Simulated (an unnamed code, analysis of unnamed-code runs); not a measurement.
**Preparing MgO (Fm-3m) as a host crystal**

Before any defect goes in: MgO (Fm-3m) at rest, and how it screens a charge.

Calculated with the unnamed code; plane-wave PAW DFT, PBEsol; relaxation of the host's cell and atoms, in the first sound run; inputs show where later runs differ.

Experimental background.

For MgO, rock-salt (unstrained reference value), “Band gap bowing in NixMg1−xO” (2016, pmc:4977526) quotes earlier work: lattice constant a (cubic lattice constant, quoted from earlier experiment) 4.212 Å [literature experimental value used as input for Vegard's law in the calculations; sample …].

“Infrared Optical Properties of Ferropericlase (Mg1-xFexO): Experiment and Theory” (2007, arxiv:0704.2267) reports for MgO, rocksalt, by infrared reflectance, oscillator fit (wedged single crystal slab, 295 K): ε∞ (high-frequency dielectric constant) 2.95 ± 0.1.

Report form: the programs' logs are mostly left out.

## Step 1: Set-up

It takes space group Fm-3m (No. 225, cubic). The conventional cell has a = 4.214 Å, b = 4.214 Å, c = 4.214 Å, α = 90.00°, β = 90.00°, γ = 90.00°. Nearest to Mg lie 6 O at 2.11 Å. O has 6 Mg at 2.11 Å nearest. Farther neighbours and most contacts between anions are not listed.

## Step 2: Host cell relaxation

Lattice and positions are set free, within the symmetry that the program keeps.

File cell/input.yaml:

```yaml
crystal:
  lattice:
    - [0.0, 2.1072019, 2.1072019]
    - [2.1072019, 0.0, 2.1072019]
    - [2.1072019, 2.1072019, 0.0]
  atoms:
    - { symbol: Mg, position: [0.0, 0.0, 0.0] }
    - { symbol: O, position: [0.5, 0.5, 0.5] }
basis:
  ecutwfc: 420
  xc_grid: 2
hamiltonian:
  xc: pbesol
kpoints:
  mp_grid: { grid: [11, 11, 11] }
scf:
  occupations: { method: fixed }
  max_iter: 100
relax:
  f_tol: 0.005
  max_steps: 60
  cell: {}
output:
  forces: true
  stress: true
checkpoint:
  write: "../cell.run"
  compress: false
  write_wavefunctions: false
  write_every: 100000
```

The run is started by

```console
$ dft run input.yaml --threads 12 --pin off --max-ram 56524MiB --backend cuda --events-out ev --progress --plain --runs-dir out
```

Wall time 1.5 s (1 × NVIDIA GB200 with 12 threads of Arm Neoverse V2, shared host); peak memory 1.1 GiB.

Little changed from the start: no atom moved by 0.005 Å and no cell edge by 0.1 %.

Numbers from this step:

```yaml
pressure: -0.03153 GPa
```

## Step 3: Dielectric tensors of the host

The response to a uniform electric field gives the electronic dielectric tensor.

This step: plane-wave PAW DFPT, PBEsol; dielectric tensors, Born charges and zone-centre modes of the host (unnamed code).

File eps/input.yaml:

```yaml
crystal:
  lattice:
    - [0.0, 2.1072019, 2.1072019]
    - [2.1072019, 0.0, 2.1072019]
    - [2.1072019, 2.1072019, 0.0]
  atoms:
    - { symbol: Mg, position: [0.0, 0.0, 0.0] }
    - { symbol: O, position: [0.5, 0.5, 0.5] }
basis:
  ecutwfc: 420
hamiltonian:
  xc: pbesol
kpoints:
  mp_grid: { grid: [10, 10, 10] }
scf:
  occupations: { method: fixed }
  max_iter: 100
phonons:
  method: dfpt
  dielectric: true
  rigid_motions: translations
```

Run time: 3.6 s. Hardware: 1 × NVIDIA GB200 with 12 threads; peak memory 1.3 GiB.

Electronic dielectric tensor:

```
3.25 0.00 0.00
0.00 3.25 0.00
0.00 0.00 3.25
```

Static dielectric tensor:

```
10.37  0.00  0.00
 0.00 10.37  0.00
 0.00  0.00 10.37
```

The electronic dielectric tensor is isotropic, 3.25. The static dielectric tensor is isotropic, 10.37.

## Step 4: Primitive cell on a dense mesh

A dense mesh gives the host's converged energy, against which the supercell's sampling is tested.

This step: plane-wave PAW DFT, PBEsol; single point of the host's primitive cell on a dense mesh (unnamed code).

File dense/input.yaml:

```yaml
crystal:
  lattice:
    - [0.0, 2.1072019, 2.1072019]
    - [2.1072019, 0.0, 2.1072019]
    - [2.1072019, 2.1072019, 0.0]
  atoms:
    - { symbol: Mg, position: [0.0, 0.0, 0.0] }
    - { symbol: O, position: [0.5, 0.5, 0.5] }
basis:
  ecutwfc: 420
  xc_grid: 2
hamiltonian:
  xc: pbesol
kpoints:
  mp_grid: { grid: [11, 11, 11] }
scf:
  occupations: { method: fermi_dirac, width: 0.01 }
  max_iter: 80
```

Wall time 2.4 s (1 × NVIDIA GB200 with 12 threads); peak memory 1 GiB; 1.8 s of CPU time.

## Step 5: Self-consistent run

This step: plane-wave PAW DFT, PBEsol; single point of the defect-free supercell, a test of its k-points (unnamed code).

System of this step: MgO (Fm-3m). The cell holds 216 atoms: 108 Mg and 108 O. Its edges and angles: a = 12.643 Å, b = 12.643 Å, c = 12.643 Å, α = 90.0°, β = 90.0°, γ = 90.0°.

File pristine.sampling/input.yaml:

```yaml
crystal:
  lattice:
    - [12.6432114, 0.0, 0.0]
    - [0.0, 12.6432114, 0.0]
    - [0.0, 0.0, 12.6432114]
  atoms:
    - { symbol: Mg, position: [0.0, 0.0, 0.0] }
    - { symbol: Mg, position: [0.0, 0.1666666667, 0.1666666667] }
    - { symbol: Mg, position: [0.1666666667, 0.0, 0.1666666667] }
    - { symbol: Mg, position: [0.1666666667, 0.1666666667, 0.0] }
    - { symbol: O, position: [0.0, 0.0, 0.1666666667] }
    - { symbol: O, position: [0.0, 0.1666666667, 0.0] }
    - { symbol: O, position: [0.1666666667, 0.0, 0.0] }
    - { symbol: O, position: [0.1666666667, 0.1666666667, 0.1666666667] }
    - { symbol: Mg, position: [0.0, 0.0, 0.3333333333] }
    - { symbol: Mg, position: [0.0, 0.1666666667, 0.5] }
    - { symbol: Mg, position: [0.1666666667, 0.0, 0.5] }
    - { symbol: Mg, position: [0.1666666667, 0.1666666667, 0.3333333333] }
    - { symbol: O, position: [0.0, 0.0, 0.5] }
    - { symbol: O, position: [0.0, 0.1666666667, 0.3333333333] }
    - { symbol: O, position: [0.1666666667, 0.0, 0.3333333333] }
    - { symbol: O, position: [0.1666666667, 0.1666666667, 0.5] }
    - { symbol: Mg, position: [0.0, 0.0, 0.6666666667] }
    - { symbol: Mg, position: [0.0, 0.1666666667, 0.8333333333] }
    - { symbol: Mg, position: [0.1666666667, 0.0, 0.8333333333] }
    - { symbol: Mg, position: [0.1666666667, 0.1666666667, 0.6666666667] }
    - { symbol: O, position: [0.0, 0.0, 0.8333333333] }
    - { symbol: O, position: [0.0, 0.1666666667, 0.6666666667] }
    - { symbol: O, position: [0.1666666667, 0.0, 0.6666666667] }
    - { symbol: O, position: [0.1666666667, 0.1666666667, 0.8333333333] }
    - { symbol: Mg, position: [0.0, 0.3333333333, 0.0] }
    - { symbol: Mg, position: [0.0, 0.5, 0.1666666667] }
    - { symbol: Mg, position: [0.1666666667, 0.3333333333, 0.1666666667] }
    - { symbol: Mg, position: [0.1666666667, 0.5, 0.0] }
    - { symbol: O, position: [0.0, 0.3333333333, 0.1666666667] }
    - { symbol: O, position: [0.0, 0.5, 0.0] }
[... 180 atom lines left out ...]
    - { symbol: Mg, position: [0.8333333333, 0.6666666667, 0.8333333333] }
    - { symbol: Mg, position: [0.8333333333, 0.8333333333, 0.6666666667] }
    - { symbol: O, position: [0.6666666667, 0.6666666667, 0.8333333333] }
    - { symbol: O, position: [0.6666666667, 0.8333333333, 0.6666666667] }
    - { symbol: O, position: [0.8333333333, 0.6666666667, 0.6666666667] }
    - { symbol: O, position: [0.8333333333, 0.8333333333, 0.8333333333] }
basis:
  ecutwfc: 420
  xc_grid: 2
hamiltonian:
  xc: pbesol
kpoints:
  mp_grid: { grid: [1, 1, 1] }
scf:
  occupations: { method: fermi_dirac, width: 0.01 }
  max_iter: 80
```

Wall time 2 s (1 × NVIDIA GB200 with 12 threads); peak memory 1.3 GiB; 3.8 s of CPU time.

This step gave:

```
energy over dense mesh : 3.47e-4 eV/atom
```

## Step 6: Results

```json
{"primitive cell vectors, lengths": "2.980, 2.980, 2.980 Å", "electronic dielectric constant": "3.25", "static dielectric constant": "10.37", "gap on the k-mesh of the response run (PBEsol)": "4.62 eV", "energy an atom at the zone centre alone less that on the dense mesh": "0.000 eV"}
```

The k-mesh can miss the band edges, so this gap is an upper bound at this level. All at zero temperature.

Calculation against experiment:

| quantity | measured | PBEsol |
| --- | --- | --- |
| lattice constant a (Å) | 4.212 | 4.214 (+0.1 %) |
| ε∞ (mean of the tensor) | 2.95 | 3.25 (+10.0 %) |

Measured values from pmc:4977526 (2016) and arxiv:0704.2267 (2007).

How well it matches: The lattice constant a is off by +0.1 %: good agreement. The ε∞ is off by +10.0 %: fair agreement. The grades are ours: good and fair within 0.7 and 1.5 % for the lattice constant a and 7 and 18 % for the ε∞. Zero-point motion and thermal expansion are not in the computed lattice constants.

[Logs are printed without paths, hosts, clocks, repeated set-up lines and the standing remarks that a program may print on its own settings, such as how far it seeks lower states.]

[Hosts, paths, dates, database ids (printed as entryN), source tags and the programs' standing remarks are cut or masked in the printed files.]

[Runs of the host that timed out are not shown.]

[For some hosts the program warned that the k-mesh of the response run may be too coarse for force constants and the static dielectric constant; such warnings are not always shown.]
